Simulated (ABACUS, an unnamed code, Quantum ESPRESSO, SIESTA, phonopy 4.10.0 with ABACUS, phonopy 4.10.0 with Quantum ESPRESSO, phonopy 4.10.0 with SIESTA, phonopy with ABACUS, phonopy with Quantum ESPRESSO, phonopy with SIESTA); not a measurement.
## InP (F-43m): frozen phonons in the unit cell

Aim: the zone-centre modes of InP (F-43m) from the forces on displaced atoms, in more than one program.

Calculated with Quantum ESPRESSO 7.5; DFT PBE, scalar-relativistic, plane waves, PseudoDojo norm-conserving pseudopotentials (first level).

This is a report of a sequence of runs, with most program output left out.

The database entry behind the starting cell differs from later determinations by our own check (0.1 to 0.3 % short, probably kX units), so it need not match the best structure at ambient conditions.

## Step 1: Starting point

Symmetry: F-43m, No. 216, cubic system. Conventional cell: a = 5.861 Å, b = 5.861 Å, c = 5.861 Å, α = 90.00°, β = 90.00°, γ = 90.00°. In has 4 P at 2.54 Å nearest. Nearest to P lie 4 In at 2.54 Å. Farther neighbours are not listed.

## Step 2: A probe with smearing

A cheap run with smearing and empty bands tells whether the crystal has a gap, which sets the smearing width and the k meshes later on.

This step: DFT PBE, scalar-relativistic, plane waves, PAW; PAW set soft_1 (unnamed code).

input.yaml reads:

```yaml
crystal:
  lattice:
    - [0.0, 2.9305, 2.9305]
    - [2.9305, 0.0, 2.9305]
    - [2.9305, 2.9305, 0.0]
  atoms:
    - { symbol: In, position: [0.0, 0.0, 0.0] }
    - { symbol: P, position: [0.25, 0.25, 0.25] }
kpoints:
  mp_grid: { grid: [6, 6, 6] }
hamiltonian:
  xc: pbe
  pseudopotentials: { kind: paw, paw: { folder: soft_1 } }
scf:
  occupations: { method: gaussian, width: 0.1 }
output:
  forces: true
  stress: true
  eigenvalues: true
```

The run is started by

```sh
dft run input.yaml --threads 2 --pin off --max-ram 5120MiB --backend cpu --events-out ev --progress --plain --runs-dir out
```

Wall time 0.96 s (2 threads of AMD EPYC 7B13 (Zen 3), shared host); peak memory 0.34 GiB.

Worked out from the results:

```yaml
pressure: 3.348 GPa
volume_per_atom: 25.17 Å³
gap_on_the_k_mesh: 0.7117 eV
```

A gap of 0.71 eV opens on this mesh, so the crystal is taken as an insulator; the start stands at 3.3 GPa.

## Step 3: The level's own cell, Quantum ESPRESSO PBE

A level has its own equilibrium cell, which is sought here; levels that aren't relaxed below take the first one's cell. Plane waves with PseudoDojo NC potentials: the basis doesn't move with the atoms and converges with the cutoff.

This step: DFT PBE, scalar-relativistic, plane waves, PseudoDojo norm-conserving pseudopotentials (Quantum ESPRESSO 7.5).

relax.py reads:

```python
import os
import numpy as np
from ase.io import read, write
from ase.calculators.espresso import Espresso, EspressoProfile
from ase.constraints import FixSymmetry
from ase.optimize import BFGS
from ase.filters import FrechetCellFilter

def calculator(label):
    return Espresso(profile=EspressoProfile(command='mpirun -n 2 pw.x -nk 2', pseudo_dir=os.path.abspath('pseudo')), directory=label,
                    pseudopotentials={'In': 'In.upf', 'P': 'P.upf'}, kpts=(8, 8, 8),
                    input_data=dict(ecutwfc=73.0, ecutrho=292.0, occupations='smearing', smearing='gaussian', degauss=0.002, conv_thr=1e-10,
                                    mixing_beta=0.7, electron_maxstep=200, tprnfor=True, tstress=True))

atoms = read('POSCAR')
atoms.set_constraint(FixSymmetry(atoms, symprec=1e-3))
atoms.calc = calculator('relax')
opt = BFGS(FrechetCellFilter(atoms), trajectory='relax.traj')
if not opt.run(fmax=0.002, steps=80):
    raise RuntimeError('relaxation not converged')
print('cell', atoms.cell.cellpar().round(4), 'volume per atom', round(atoms.get_volume() / len(atoms), 4))
```

POSCAR reads:

```
In P 
 1.0000000000000000
     0.0000000000000000    2.9304999999999999    2.9304999999999999
     2.9304999999999999    0.0000000000000000    2.9304999999999999
     2.9304999999999999    2.9304999999999999    0.0000000000000000
 In  P  
   1   1
Direct
  0.0000000000000000  0.0000000000000000 -0.0000000000000000
  0.2500000000000000  0.2500000000000000  0.2500000000000000
```

The run is started by

```sh
python relax.py
```

Relaxation path:

| step | energy less that of the first step (eV) | volume (Å³) |
| --- | --- | --- |
| 1 | 0.0000 | 50.33 |
| 2 | -0.0108 | 50.91 |
| 3 | -0.0266 | 52.82 |
| 4 | -0.0266 | 52.95 |

| conventional cell, symmetrised | before | after | change |
| --- | --- | --- | --- |
| a (Å) | 5.861 | 5.961 | +1.7 % |
| b (Å) | 5.861 | 5.961 | +1.7 % |
| c (Å) | 5.861 | 5.961 | +1.7 % |
| volume (Å³/atom) | 25.17 | 26.47 | +5.2 % |

The relaxed structure:

```
CELL_PARAMETERS angstrom
0.00000 2.98040 2.98040
2.98040 0.00000 2.98040
2.98040 2.98040 0.00000
ATOMIC_POSITIONS crystal
In 0.00000 0.00000 0.00000
P 0.25000 0.25000 0.25000
```

Numbers from this step:

* volume per atom: 26.47 Å³

The cutoff is raised for this step, since the stress converges more slowly than the forces and a low one would shrink the cell.

## Step 4: Displaced cells, Quantum ESPRESSO PBE (own cell)

At the zone centre all cells move alike, so single atoms of the unit cell are moved, by 0.02 Å along the few directions that symmetry leaves unlike.

forces.py reads:

```python
import os
import numpy as np
from ase.io import read, write
from ase.calculators.espresso import Espresso, EspressoProfile
from glob import glob

def calculator(label):
    return Espresso(profile=EspressoProfile(command='mpirun -n 2 pw.x -nk 2', pseudo_dir=os.path.abspath('pseudo')), directory=label,
                    pseudopotentials={'In': 'In.upf', 'P': 'P.upf'}, kpts=(8, 8, 8),
                    input_data=dict(ecutwfc=62.0, ecutrho=248.0, occupations='smearing', smearing='gaussian', degauss=0.002, conv_thr=1e-10,
                                    mixing_beta=0.7, electron_maxstep=200, tprnfor=True, tstress=False))

forces = []
for name in sorted(glob('POSCAR-*')):
    atoms = read(name, format='vasp')
    atoms.calc = calculator(name.replace('POSCAR', 'disp'))
    forces.append(atoms.get_forces())
    print(name, 'energy', round(atoms.get_potential_energy(), 6), 'eV  largest force', round(float(abs(forces[-1]).max()), 5), 'eV/A', flush=True)
np.save('forces.npy', np.array(forces))
```

POSCAR reads:

```
In P 
 1.0000000000000000
     0.0000000000000000    2.9804019999999976    2.9804020000000033
     2.9804020000000002    0.0000000000000000    2.9804020000000016
     2.9804020000000002    2.9804019999999962    0.0000000000000000
 In  P  
   1   1
Direct
  0.0000000000000000  0.0000000000000000  0.0000000000000000
  0.2500000000000000  0.2500000000000000  0.2500000000000000
```

displace.py reads:

```python
import phonopy
from phonopy.interface.calculator import read_crystal_structure, write_supercells_with_displacements

cell, info = read_crystal_structure('POSCAR', interface_mode='vasp')
ph = phonopy.Phonopy(cell, supercell_matrix=[1, 1, 1], primitive_matrix='P')
ph.generate_displacements(distance=0.02)
write_supercells_with_displacements('vasp', ph.supercell, ph.supercells_with_displacements)
ph.save('phonopy_disp.yaml')
print(len(ph.supercells_with_displacements), 'displaced supercells of', len(ph.supercell), 'atoms')
```

The run is started by

```sh
python displace.py
python forces.py
```

The largest force component is 0.10 eV/Å.

## Step 5: From forces to phonons, Quantum ESPRESSO PBE (own cell)

Forces over shifts give the constants, symmetry fills in the rest, and the drift of the forces is removed so that the acoustic modes vanish at Γ.

phonons.py reads:

```python
import numpy as np
import phonopy

ph = phonopy.load('phonopy_disp.yaml', produce_fc=False, is_nac=False)
f = np.load('forces.npy')
ph.forces = f - f.mean(axis=1, keepdims=True)
ph.produce_force_constants()
ph.symmetrize_force_constants()
ph.run_qpoints([[0, 0, 0]])
print('THz', np.round(ph.qpoints.frequencies[0], 3))
ph.set_irreps([0, 0, 0], degeneracy_tolerance=0.05)
ph.show_irreps()
```

The run is started by

```sh
python phonons.py
```

Worked out from the results:

| Quantity | Value |
| --- | --- |
| highest optical zone-centre mode (no LO-TO term) | 284.9 cm⁻¹ |
| lowest optical zone-centre mode | 284.9 cm⁻¹ |

No LO-TO term; unit eigenvectors of the mass-weighted matrix. Modes at Γ, with each element's share of the kinetic energy:

| mode | frequency (cm⁻¹) | symmetry | In % | P % |
| --- | --- | --- | --- | --- |
| 1 | 0.0 | T2 | 79 | 21 |
| 2 | 0.0 | T2 | 79 | 21 |
| 3 | 0.0 | T2 | 79 | 21 |
| 4 | 284.9 | T2 | 21 | 79 |
| 5 | 284.9 | T2 | 21 | 79 |
| 6 | 284.9 | T2 | 21 | 79 |

Displacements in mode 4 (284.9 cm⁻¹), the largest set to 1:
```
In1  0.00 -0.27  0.12
P2   0.00  1.00 -0.43
```

The lowest optical mode at Γ lies at 285 cm⁻¹.

## Step 6: Displaced cells, ABACUS PBE

Plane waves with PseudoDojo NC potentials: the basis doesn't move with the atoms and converges with the cutoff.

This step: DFT PBE, scalar-relativistic, plane waves, PseudoDojo norm-conserving pseudopotentials (ABACUS 3.10.1).

forces.py reads:

```python
import os
import numpy as np
from ase.io import read, write
import re
import subprocess
from ase.calculators.calculator import Calculator, all_changes
from ase.data import atomic_masses, atomic_numbers
from ase.units import Bohr, GPa
from glob import glob

INPUT = """INPUT_PARAMETERS
calculation scf
basis_type pw
dft_functional pbe
ecutwfc 62.0
pseudo_dir ../pseudo
smearing_method gauss
smearing_sigma 0.002
scf_thr 1e-10
scf_nmax 200
mixing_type broyden
mixing_beta 0.5
symmetry 1
cal_force 1
cal_stress 0
"""
KPT = "K_POINTS\n0\nGamma\n8 8 8 0 0 0\n"


class Abacus(Calculator):
    implemented_properties = ['energy', 'free_energy', 'forces', 'stress']

    def calculate(self, atoms=None, properties=None, system_changes=all_changes):
        super().calculate(atoms, properties, system_changes)
        a, d = self.atoms, self.directory
        elements = list(dict.fromkeys(a.symbols))
        stru = 'ATOMIC_SPECIES\n' + ''.join(f'{e} {atomic_masses[atomic_numbers[e]]:.4f} {e}.upf\n' for e in elements)
        stru += f'\nLATTICE_CONSTANT\n{1 / Bohr:.10f}\n\nLATTICE_VECTORS\n' + ''.join('%.10f %.10f %.10f\n' % tuple(v) for v in a.cell)
        stru += '\nATOMIC_POSITIONS\nDirect\n'
        for e in elements:
            x = a.get_scaled_positions(wrap=False)[a.symbols == e]
            stru += f'\n{e}\n0.0\n{len(x)}\n' + ''.join('%.10f %.10f %.10f 1 1 1\n' % tuple(v) for v in x)
        os.makedirs(d, exist_ok=True)
        for name, text in (('INPUT', INPUT), ('KPT', KPT), ('STRU', stru)):
            open(f'{d}/{name}', 'w').write(text)
        subprocess.run('abacus > abacus.out', shell=True, cwd=d, check=True)
        log = open(f'{d}/OUT.ABACUS/running_scf.log').read()
        if 'convergence has not been achieved' in log:
            raise RuntimeError('SCF not converged')
        rows = lambda head, n, k: np.array([l.split()[-3:] for l in log.split(head)[-1].split('\n') if len(l.split()) == k and re.search(r'\d\.\d', l)][:n], float)
        self.results['energy'] = self.results['free_energy'] = float(re.findall(r'!FINAL_ETOT_IS\s+(\S+)', log)[-1])
        self.results['forces'] = rows('TOTAL-FORCE (eV/Angstrom)', len(a), 4)
        if 'TOTAL-STRESS' in log:
            self.results['stress'] = -rows('TOTAL-STRESS (KBAR)', 3, 3).flat[[0, 4, 8, 5, 2, 1]] * 0.1 * GPa


def calculator(label):
    return Abacus(directory=label)

forces = []
for name in sorted(glob('POSCAR-*')):
    atoms = read(name, format='vasp')
    atoms.calc = calculator(name.replace('POSCAR', 'disp'))
    forces.append(atoms.get_forces())
    print(name, 'energy', round(atoms.get_potential_energy(), 6), 'eV  largest force', round(float(abs(forces[-1]).max()), 5), 'eV/A', flush=True)
np.save('forces.npy', np.array(forces))
```

POSCAR is that of step 4.

displace.py is that of step 4.

The run is started by

```sh
python displace.py
OMP_NUM_THREADS=2 python forces.py
```

Numbers from this step:

```
net force left over, by displaced cell : 0, 0 eV/Å
```

The largest force component is 0.10 eV/Å.

## Step 7: Force constants by phonopy, ABACUS PBE

phonons.py is that of step 5.

The run is started by

```sh
python phonons.py
```

Worked out from the results:

```
highest optical zone-centre mode (no LO-TO term) : 284.7 cm⁻¹
lowest optical zone-centre mode                  : 284.7 cm⁻¹
```

No LO-TO term; unit eigenvectors of the mass-weighted matrix. Modes at Γ, with each element's share of the kinetic energy:

| mode | frequency (cm⁻¹) | symmetry | In % | P % |
| --- | --- | --- | --- | --- |
| 1 | 0.0 | T2 | 79 | 21 |
| 2 | 0.0 | T2 | 79 | 21 |
| 3 | 0.0 | T2 | 79 | 21 |
| 4 | 284.7 | T2 | 21 | 79 |
| 5 | 284.7 | T2 | 21 | 79 |
| 6 | 284.7 | T2 | 21 | 79 |

The highest optical mode goes from 284.9 cm⁻¹ in the first level to 284.7 cm⁻¹ in the same cell.

## Step 8: The two compared: Quantum ESPRESSO PBE PseudoDojo 62 (own cell) and ABACUS PBE PseudoDojo 62

Modes are matched by rank at each shared wavevector, so modes of unlike symmetry can be paired where their order differs.

Numbers from this step:

| Item | Value |
| --- | --- |
| root-mean-square difference | 0.18 cm⁻¹ |
| largest difference | 0.18 cm⁻¹ |

Mode numbers are those of the first run; the acoustic modes at Γ are left out. Frequencies side by side, by row:

| q (reciprocal lattice) | mode | Quantum ESPRESSO PBE PseudoDojo 62 (own cell) (cm⁻¹) | ABACUS PBE PseudoDojo 62 (cm⁻¹) |
| --- | --- | --- | --- |
| 0 0 0 | 4 | 284.9 | 284.7 |
| 0 0 0 | 5 | 284.9 | 284.7 |
| 0 0 0 | 6 | 284.9 | 284.7 |

The largest difference on the solved modes is 0.18 cm⁻¹, 0.063 % of the first level's highest frequency.

## Step 9: Displaced cells, SIESTA PBE SZP

Strictly confined atomic orbitals (SZP) keep the basis small; forces then carry an error of the basis and a ripple from the real-space grid.

This step: DFT PBE, numerical atomic orbitals (SZP), PseudoDojo norm-conserving pseudopotentials converted to PSML (SIESTA 5.4.2).

forces.py reads:

```python
import os
import numpy as np
from ase.io import read, write
from ase.units import Rydberg
from ase.calculators.siesta import Siesta
from ase.calculators.siesta.parameters import Species
from glob import glob

def calculator(label):
    return Siesta(label='siesta', directory=label, command='mpirun -n 2 siesta < PREFIX.fdf > PREFIX.out', xc='PBE', basis_set='SZP',
                  energy_shift=0.002 * Rydberg, mesh_cutoff=800 * Rydberg, spin='non-polarized', pseudo_path=os.path.abspath('pseudo'), symlink_pseudos=True,
                  species=[Species(symbol=e, basis_set='SZP', pseudopotential=e + '.psml') for e in ['In', 'P']],
                  fdf_arguments={'kgrid.MonkhorstPack': ['8 0 0 0.0', '0 8 0 0.0', '0 0 8 0.0'], 'SCF.DM.Tolerance': 1e-6, 'MaxSCFIterations': 200, 'SCF.MustConverge': True,
                                 'ElectronicTemperature': '0.01 eV', 'SCF.Mixer.Weight': 0.2, 'SCF.Mixer.History': 8, 'Diag.ParallelOverK': True,
                                 'Grid.CellSampling': ['0.5 0.5 0.0', '0.5 0.0 0.5', '0.0 0.5 0.5']})

forces = []
for name in sorted(glob('POSCAR-*')):
    atoms = read(name, format='vasp')
    atoms.calc = calculator(name.replace('POSCAR', 'disp'))
    forces.append(atoms.get_forces())
    print(name, 'energy', round(atoms.get_potential_energy(), 6), 'eV  largest force', round(float(abs(forces[-1]).max()), 5), 'eV/A', flush=True)
np.save('forces.npy', np.array(forces))
```

POSCAR is that of step 6.

displace.py is that of step 6.

The run is started by

```sh
python displace.py
python forces.py
```

Numbers from this step:

```yaml
net_force_left_over_by_displaced_cell: 1.00e-4, 1.10e-4 eV/Å
```

The largest force component is 0.12 eV/Å.

## Step 10: From forces to phonons, SIESTA PBE SZP

phonons.py is that of step 7.

The run is started by

```sh
python phonons.py
```

Numbers from this step:

```yaml
highest_optical_zone_centre_mode_no_lo_to_term: 307.6 cm⁻¹
lowest_optical_zone_centre_mode: 307.6 cm⁻¹
```

No LO-TO term; unit eigenvectors of the mass-weighted matrix. Modes at Γ, with each element's share of the kinetic energy:

| mode | frequency (cm⁻¹) | symmetry | In % | P % |
| --- | --- | --- | --- | --- |
| 1 | 0.0 | T2 | 79 | 21 |
| 2 | 0.0 | T2 | 79 | 21 |
| 3 | 0.0 | T2 | 79 | 21 |
| 4 | 307.6 | T2 | 21 | 79 |
| 5 | 307.6 | T2 | 21 | 79 |
| 6 | 307.6 | T2 | 21 | 79 |

The highest optical mode goes from 285 cm⁻¹ in the first level to 308 cm⁻¹ in the same cell.

## Step 11: The two compared: Quantum ESPRESSO PBE PseudoDojo 62 (own cell) and SIESTA PBE SZP

Numbers from this step:

| Item | Value |
| --- | --- |
| root-mean-square difference | 22.7 cm⁻¹ |
| largest difference | 22.7 cm⁻¹ |

Optical modes, paired by symmetry label. Frequencies side by side, by row:

| q (reciprocal lattice) | mode | Quantum ESPRESSO PBE PseudoDojo 62 (own cell) (cm⁻¹) | SIESTA PBE SZP (cm⁻¹) |
| --- | --- | --- | --- |
| 0 0 0 | 4 | 284.9 | 307.6 |
| 0 0 0 | 5 | 284.9 | 307.6 |
| 0 0 0 | 6 | 284.9 | 307.6 |

The largest difference on the solved modes is 22.7 cm⁻¹, 8.0 % of the first level's highest frequency, on a mode that goes from 285 to 308 cm⁻¹.

## Step 12: All levels side by side

Results are set side by side.

Optical modes at the zone centre, no LO-TO term. Levels:

| level | volume (Å³/atom) | highest (cm⁻¹) | median (cm⁻¹) | lowest optical (cm⁻¹) | imaginary modes |
| --- | --- | --- | --- | --- | --- |
| Quantum ESPRESSO PBE PseudoDojo 62 (own cell) | 26.47 | 284.9 | 284.9 | 284.9 | 0 |
| ABACUS PBE PseudoDojo 62 | 26.47 | 284.7 | 284.7 | 284.7 | 0 |
| SIESTA PBE SZP | 26.47 | 307.6 | 307.6 | 307.6 | 0 |

The highest mode spans 284.7 to 307.6 cm⁻¹ over the rows.

## Step 13: Outcome

```yaml
space_group_after_relaxation: F-43m
highest_and_lowest_optical_mode_quantum_espresso_pbe_pseudodojo_62_own_cell: 285 and 285 cm⁻¹
highest_and_lowest_optical_mode_abacus_pbe_pseudodojo_62: 285 and 285 cm⁻¹
highest_and_lowest_optical_mode_siesta_pbe_szp: 308 and 308 cm⁻¹
highest_optical_zone_centre_mode_no_lo_to_term_first_level: 284.9 cm⁻¹
```

With Quantum ESPRESSO PBE the optical modes of InP at the zone centre lie at 285 cm⁻¹, so it is stable at Γ. Without the LO-TO term the highest polar mode is the transverse one. In the first level's cell, ABACUS PBE PseudoDojo 62 misses Quantum ESPRESSO PBE PseudoDojo 62 by 0.063 %, and SIESTA PBE SZP, the farthest, misses it by 8.0 % of its highest frequency (root mean square). ABACUS PBE PseudoDojo 62 and SIESTA PBE SZP stand 8.0 % apart by the same measure. Where modes are paired by rank, a crossing of modes can hide larger changes than these shares show. No row of the table has an imaginary mode at the zone centre; other wavevectors were not solved. No LO-TO term was added to the displaced-cell results, so polar modes near Γ lack their splitting. These are harmonic frequencies at zero temperature: anharmonic shifts and linewidths and thermal expansion are left out.

[Host names and launcher messages were left out of these logs when they were recorded.]

[Logs are printed without paths, hosts, clocks, repeated set-up lines and the standing remarks that a program may print on its own settings, such as how far it seeks lower states.]

[Hosts, paths, dates, database ids (printed as entryN), source tags and the programs' standing remarks are cut or masked in the printed files.]
